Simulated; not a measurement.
# The substitutional impurity C_Ga in GaN (P6_3mc) at charge +1, part 2 of 2

How does the lattice of GaN (P6_3mc) respond to C_Ga at charge +1, and which states lie at the filling edge? The model is a cell of 72 host atoms with 1 Ga taken out and 1 C put in.

Plane-wave PAW DFT, r2SCAN; relaxation and single points of a defect supercell at fixed charge in a uniform background.

So far: Starting point; Relaxing the atoms, r2SCAN.

**2. Relaxing the atoms, r2SCAN (continued)**

Level of this step: plane-wave PAW DFT, r2SCAN; relaxation of all atoms of a defect supercell at fixed charge in a uniform background; PAW set soft_1.

The steps of the relaxation:

| step | energy less that of the first step (eV) | largest force component (eV/Å) |
| --- | --- | --- |
| 1 | 0.0000 | 3.4519 |
| 2 | -3.0351 | 3.0865 |
| 3 | -4.5763 | 1.2595 |
| 4 | -4.8045 | 0.2750 |
| 5 | -4.7910 | 0.2913 |
| 6 | -4.8138 | 0.0461 |
| 7 | -4.8141 | 0.0110 |

Relaxation step 5 was tried and not accepted.

The atoms that moved most (Å, from the sites as typed, ahead of the random displacement, the mean shift of all atoms taken out):

| atom | dx | dy | dz | length |
| --- | --- | --- | --- | --- |
| N40 | 0.001 | -0.001 | -0.368 | 0.368 |
| N43 | -0.007 | -0.346 | 0.112 | 0.364 |
| N11 | 0.295 | 0.179 | 0.111 | 0.363 |
| N35 | -0.296 | 0.171 | 0.113 | 0.360 |
| Ga13 | 0.012 | 0.004 | -0.088 | 0.089 |
| Ga45 | 0.004 | -0.012 | -0.088 | 0.089 |
| Ga37 | -0.006 | 0.004 | -0.087 | 0.088 |
| Ga41 | 0.002 | -0.066 | 0.032 | 0.074 |

The largest force component ends at 0.0110 eV/Å, within the tolerance of 0.02 eV/Å. The energy fell by 4.81 eV, counted from the randomly displaced start.

Neighbours of C34 at the end:

| atom | distance (Å) |
| --- | --- |
| N43 | 1.582 |
| N40 | 1.582 |
| N11 | 1.584 |
| N35 | 1.587 |
| Ga45 | 3.096 |
| Ga13 | 3.096 |
| Ga37 | 3.100 |
| Ga41 | 3.115 |
| Ga9 | 3.115 |
| Ga33 | 3.118 |
| Ga58 | 3.139 |
| Ga26 | 3.140 |
| Ga66 | 3.142 |
| Ga42 | 3.142 |
| Ga10 | 3.143 |
| Ga2 | 3.143 |

**3. Single point**

The relaxed structure is kept and the sampling changed to a 2×2×2 shifted mesh. This run also reports how far each state near the gap is spread.

The sampling is now a 2×2×2 shifted mesh.

qp1.point/input.yaml

```yaml
crystal:
  checkpoint: "../qp1.relax.run"
  host: checkpoint
total_charge: 1
basis:
  ecutwfc: 500
  xc_grid: 2
hamiltonian:
  xc: r2scan
  pseudopotentials: { kind: paw, paw: { folder: soft_1 } }
kpoints:
  mp_grid: { grid: [2, 2, 2], shift: [0.5, 0.5, 0.5] }
scf:
  occupations: { method: fermi_dirac, width: 0.01 }
  max_iter: 100
output:
  forces: true
  eigenvalues: true
  charged_corrections:
    epsilon: [5.83, 5.83, 6.02]
    static_epsilon: [10.1, 10.1, 11.19]
    defect_position: [0.444444, 0.555556, 0.499553]
  eigenstates: { localisation: true }
  populations: true
  band_densities: [{ bands: [v1, v1] }, { bands: [c1, c1] }]
  write_density: true
  write_potential: true
  volumetric_format: npy
  elf: true
checkpoint:
  read: "../qp1.relax.run"
  write: "../qp1.point.run"
  compress: false
  write_wavefunctions: false
  write_every: 100000
```

On the command line:

```console
> dft run input.yaml --threads 8 --pin off --max-ram 15073MiB --backend cpu --events-out ev --progress --plain --runs-dir out
```

Numbers of over 12 decimals in the logs are rounded to 6 here.

Log:

```text
[...]
crystal.checkpoint: the structure is that of <dir>, a `relax` run, at its step 7: its result, under r2scan at a charge of 1 e; 72 atoms read, 0 with a starting moment; crystal.structure_sha256 for this input is
[...]
Crystal: 72 atoms, lattice volume = 818.845 Å³
Basis set: ecut = 500 eV, 20899 PW (Γ), exchange–correlation on 144×144×160 points (8 copies of the dense FFT grid, shifted against one another)
Bands: 391, of which v1, the nominal top of the filled ones, is band 319 counted from 1 (318 counted from 0)
Symmetry: 1 space group operations
[...]
k-points: 4 of 8 (time reversal used)
[...]
Stability of the state it starts from, as read at its close in the unpolarized treatment: not read negative (Ritz values of 1 − χ₀K, real part plus size of imaginary part, from 1.1 to 1.4, by its mixing steps under no symmetry)
[...]
SCF iter   7: F=-146817.207433 eV  HF=-146817.207433 eV  |F-HF|=1.98e-8  |Δ(HF+E_count)|=   2.76e-8  Δρ=3.70e-6  dr2=8.30e-8  dr2_τ=1.00e-8  ethr=1.57e-11  ⟨swp⟩=7.0  Hψ=10618  notcnv=0
SCF 1 converged in 7 iterations: F = -146817.207433 eV  dr2 = 8.30e-8
[...]
SCF converged after 7 iterations
Free energy (F): -146817.207433 eV
[...]
Internal energy: -146817.207433 eV  (E = F + TS)
E sigma→0 (E₀):  -146817.207433 eV
Fermi energy:    10.734423 eV
[...]
--- Forces (eV/Å), atoms counted from 1 ---
  atom   1  Ga    -0.00544350     0.00770554     0.00102002
  atom   2  Ga     0.02174089     0.02435797    -0.00122287
  [... 6 atoms left out ...]
  atom   9  Ga    -0.00198531     0.00578102     0.00851190
  [... 1 atom left out ...]
  atom  11  N      0.04297639    -0.11689728     0.04688078
  [... 1 atom left out ...]
  atom  13  Ga    -0.01540561     0.00520722     0.00373075
  [... 20 atoms left out ...]
  atom  34  C     -0.06043997     0.02519546    -0.03193984
  atom  35  N     -0.05998105     0.03711367     0.01462180
  [... 1 atom left out ...]
  atom  37  Ga    -0.01187326     0.00347481     0.00404879
  [... 2 atoms left out ...]
  atom  40  N      0.01244012    -0.00797764    -0.06606088
  atom  41  Ga    -0.00944745     0.00015593     0.01255985
  [... 1 atom left out ...]
  atom  43  N      0.11652343     0.03081332     0.03929476
  [... 1 atom left out ...]
  atom  45  Ga    -0.01254605     0.00936707     0.00359479
  [... 27 atoms left out ...]
  max |Σ_I F_I| component: 8.99e-3 eV/Å
[...]
F Makov-Payne    = n/a  (the rows are of the electrons' constant alone; dft place-levels tells what screens the charge)
[...]
--- Band table (eV) ---
[...]
[... further k-points left out ...]
--- Löwdin populations: 72 sites ---
  site symbol       q [e]
     0     Ga     12.1409
     1     Ga     12.1503
  [... 6 atoms left out ...]
     8     Ga     12.1583
  [... 1 atom left out ...]
    10      N      5.5889
  [... 1 atom left out ...]
    12     Ga     12.1501
  [... 20 atoms left out ...]
    33      C      3.5656
    34      N      5.5898
  [... 1 atom left out ...]
    36     Ga     12.1506
  [... 2 atoms left out ...]
    39      N      5.5972
    40     Ga     12.1583
  [... 1 atom left out ...]
    42      N      5.5885
  [... 1 atom left out ...]
    44     Ga     12.1501
  [... 27 atoms left out ...]
  spilling = 0.001754 (of n_electrons = 638.000000)
--- Band densities, each state counted as filled ---
  window                                       electrons  max residual (eV)  cut levels
  bands: [v1, v1]                               2.000000             1.4e-9           0
  bands: [c1, c1]                               2.000000             3.6e-5           0
```

Wall time 3.1 min (8 threads of Arm Neoverse N1, shared host); peak memory 7.2 GiB.

Under r2SCAN at a 2×2×2 shifted mesh the largest force component on this structure is 0.12 eV/Å, so it isn't at rest in these settings.

States next to the filling edge at the first k-point, on the run's own zero (eigenstates.tsv). The participation number counts the atoms that a state is spread over, of 72; bands count from 0.

| spin | band | energy (eV) | occupation | participation | largest share on | share |
| --- | --- | --- | --- | --- | --- | --- |
| both | 313 | 8.637 | 2.00 | 40.9 | N43 | 0.04 |
| both | 314 | 8.684 | 2.00 | 45.9 | N31 | 0.04 |
| both | 315 | 8.717 | 2.00 | 42.0 | N16 | 0.04 |
| both | 316 | 8.784 | 2.00 | 44.7 | N44 | 0.04 |
| both | 317 | 8.954 | 2.00 | 45.6 | N51 | 0.04 |
| both | 318 | 9.017 | 2.00 | 44.0 | N71 | 0.04 |
| both | 319 | 12.820 | 0.00 | 45.3 | N35 | 0.04 |
| both | 320 | 13.292 | 0.00 | 47.5 | C34 | 0.05 |
| both | 321 | 13.692 | 0.00 | 54.5 | N40 | 0.04 |
| both | 322 | 13.811 | 0.00 | 41.7 | Ga42 | 0.05 |
| both | 323 | 14.014 | 0.00 | 59.0 | Ga2 | 0.04 |

Under r2SCAN at the first k-point of a 2×2×2 shifted mesh, the highest filled state is spread over 44 of 72 atoms, and the lowest empty one, 3.80 eV above it, is spread over 45 of 72 atoms.

Valence electrons by atom (Löwdin), nearest atoms first, with the excess over far atoms of the same element, which can also hold differences between inequivalent host sites (the log counts sites from 0):

| atom | distance from the centre (Å) | electrons | excess |
| --- | --- | --- | --- |
| C34 | 0.01 | 3.566 | - |
| N11 | 1.58 | 5.589 | -0.218 |
| N40 | 1.58 | 5.597 | -0.209 |
| N43 | 1.59 | 5.589 | -0.218 |
| N35 | 1.59 | 5.590 | -0.217 |
| Ga13 | 3.09 | 12.150 | 0.008 |
| Ga45 | 3.10 | 12.150 | 0.008 |
| Ga37 | 3.10 | 12.151 | 0.009 |

Smooth density of the highest filled band in the ac plane at fractional y = 0.556, through the centre, with atoms of Ga and N and C within 0.45 Å of it.

Ten steps, logarithmic in the rise over the least value, from '_' (0.00 × 1e-2 Å⁻³) to '@' (2.48 × 1e-2 Å⁻³), each cell a mean:
```
++--**##====******++--**##====++****++--**##====**####
**--....::==**####++--......==**####**==....::++**####
==::____..--++**++==::____..--++****++--..__..--++**++
::..______..::----::..______..::----::..______..::----
________......______________________________....______
::--::--====::..____..____....____..--------====::....
++##%%##@@##==....--==----++==::..::++##%%##%%##==..::
++%%@@@@@@##==..::++##%%%%@@**==..::++%%@@@@@@##==..::
==**##==**++--..::++%%@@%%@@##==....==****++**++--....
::--::__......__..--++++==++==::..__..::::__::::..____
____..::..__......::::..__..::::....____....____......
::::++##==..--====--::::::::::--==--::::****--..------
==::==++--::==**##**==--::::==****++--::==++::--++**++
==::______::==**##**--..__..==****++--..____..--++****
--..______..--====--..______::--==--..________::======
..__________........__________......____________..::..
....____::::..____....____....____......____......__..
--==----++==--....::--::::==--::..::--==----++==--::::
++##%%%%@@##==::::++**##**%%**==..--++##%%%%@@##==::::
++%%@@@@@@##==::::++%%@@@@@@##==..--**%%@@@@@@##==..::
==****==**++--....==****++**++--__..==****++**++::__..
..::::__......____..::::__::....____..::..__....______
....::::............__..................::::::....::::
----##%%**----====----##%%++----====--==##%%**--======
```
Columns run along a (9.5 Å), rows up along c (10.4 Å). Atoms in or near the plane, at fractional coordinates: Ga at (0.12, 0.50), N at (0.11, 0.19), Ga at (0.11, 0.00), N at (0.11, 0.69), C at (0.45, 0.50), N at (0.45, 0.18), Ga at (0.44, 0.99), N at (0.45, 0.65), Ga at (0.78, 0.50), N at (0.78, 0.19), Ga at (0.78, 0.00), N at (0.78, 0.69).

Smooth density of the lowest empty band in the ac plane at fractional y = 0.556, through the centre, with atoms of Ga and N and C within 0.45 Å of it.

Ten even steps from '0' (-0.017 Å⁻³) to '9' (0.051 Å⁻³), each cell a mean:
```
222222222222222222222222222
222222222222222222222222222
222222222222222222222222222
222222222222222222222222222
222222222322222222222222222
222222223322222222222222222
223332222222322222223432222
235542222234542222234542222
223432222234542222223432222
222222222223322222222222222
222232222233343222222232222
232023222247884222231033222
233133223247984232232132222
234443223234542232234432222
233333222222222222233332222
223333222222222222233322222
222222222222222222222222222
222322222222222222222322222
235642222223332222235642222
234542222223432222235432222
222322222223322222223322222
222222222222222222222222222
222222222222222222222222222
222122222222222222222122222
```
Columns run along a (9.5 Å), rows up along c (10.4 Å). Atoms in or near the plane, at fractional coordinates: Ga at (0.12, 0.50), N at (0.11, 0.19), Ga at (0.11, 0.00), N at (0.11, 0.69), C at (0.45, 0.50), N at (0.45, 0.18), Ga at (0.44, 0.99), N at (0.45, 0.65), Ga at (0.78, 0.50), N at (0.78, 0.19), Ga at (0.78, 0.00), N at (0.78, 0.69).

Valence density in the ac plane at fractional y = 0.556, through the centre, with atoms of Ga and N and C within 0.45 Å of it. It is the smooth field of the valence electrons, not physical close to the nuclei.

Values in e/Å³, 13 rows by 16 columns, each cell a mean:
```
 0  6  5  0  0  0  3 10  1  0  0  1  9  2  0  0
 0  0  0  0  0  0  0  0  0  0  0  0  0  0  0  0
 0  0  0  0  0  0  0  0  0  0  0  0  0  0  0  0
 1  2  2  1  0  0  1  1  1  0  0  1  3  2  0  0
 0  2  2  0  0  0  2  3  1  0  0  1  2  1  0  0
 0  2  2  0  0  0  1  1  0  0  0  1  3  1  0  0
 1 13 15  1  1  1  1  1  1  1  0  2 22  3  0  0
 0  0  0  0  1  1  0  0  0  1  0  0  1  0  0  0
 0  0  0  0  0  0  0  0  0  0  0  0  0  0  0  0
 0  1  1  0  0  0  1  1  0  0  0  1  1  1  0  0
 1  3  3  1  0  0  2  3  1  0  0  1  3  2  0  0
 0  1  1  0  0  0  1  1  0  0  0  0  1  1  0  0
 0 11 10  0  0  0  4 14  1  0  0  2 17  3  0  0
```
Columns run along a (9.5 Å), rows up along c (10.4 Å). Atoms in or near the plane, at fractional coordinates: Ga at (0.12, 0.50), N at (0.11, 0.19), Ga at (0.11, 0.00), N at (0.11, 0.69), C at (0.45, 0.50), N at (0.45, 0.18), Ga at (0.44, 0.99), N at (0.45, 0.65), Ga at (0.78, 0.50), N at (0.78, 0.19), Ga at (0.78, 0.00), N at (0.78, 0.69).

From the caveats of place-levels on the r2SCAN run of this state at a 2×2×2 shifted mesh, each cut to its opening words:

- charge +1: it parts from the run at its places by a charge that spreads by about 2.6 Å along one vector (1.4 Å or more is wide), by its potential at epsilon [5.83, 5.83, [...]
- charge +1: its displacements don't fall off away from the defect: farther atoms stand 0.016 Å off the host's places

**4. Outcome**

```
charge                                                                 : +1
total moment                                                           : none, the run has no spin polarisation
energy gained in the first finished relaxation of this state as set up : 4.81 eV, from the randomly displaced start
largest displacement from the ideal sites                              : 0.37 Å
neighbours of C34                                                      : N 1.58, N 1.58, N 1.58, N 1.59, Ga 3.10, Ga 3.10, Ga 3.10, Ga 3.11, Ga 3.12, Ga 3.12, Ga 3.14, Ga 3.14, Ga 3.14, Ga 3.14 Å
move of C34 off its site                                               : 0.00 Å
highest filled state at the first k-point                              : spread over 44 of 72 atoms
lowest empty state at the first k-point                                : 3.80 eV above it, spread over 45 of 72 atoms
```

**Reading.** At charge +1 the cell relaxes by 4.81 eV from its start (a figure that depends in part on that start) in its first finished relaxation; after the last one (r2SCAN) atoms stand up to 0.37 Å from the ideal sites; at the first k-point the highest filled state is spread over 44 of 72 atoms and the lowest empty one lies 3.80 eV above it. place-levels (r2SCAN) holds charge +1 at 0 μB, and puts (+1/0) at 2.42 eV above the valence top, with a gap of 2.35 eV. The energy fell by 4.814 eV from the randomly displaced start; against the sites as typed, N40 ends farthest off, by 0.37 Å, once the mean shift is taken out. Against a neutral run at the same places, place-levels reads the difference in charge as wide (2.60 Å where it is widest against the cell, wide from 1.43 Å); the carrier so read can be that of either run. Limits: r2SCAN makes the gap too small and tends to spread out bound carriers; force components of up to 0.12 eV/Å remain in a run at the final settings.

[Logs are printed without paths, hosts, clocks, repeated set-up lines and the standing remarks that a program may print on its own settings, such as how far it seeks lower states.]

[Hosts, paths, dates, database ids (printed as entryN), source tags and the programs' standing remarks are cut or masked in the printed files.]

[A defect's name tells the site on which it was built; relaxed atoms can leave that site.]

[For some hosts the program warned that the k-mesh of the response run may be too coarse for force constants and the static dielectric constant; such warnings are not shown here.]
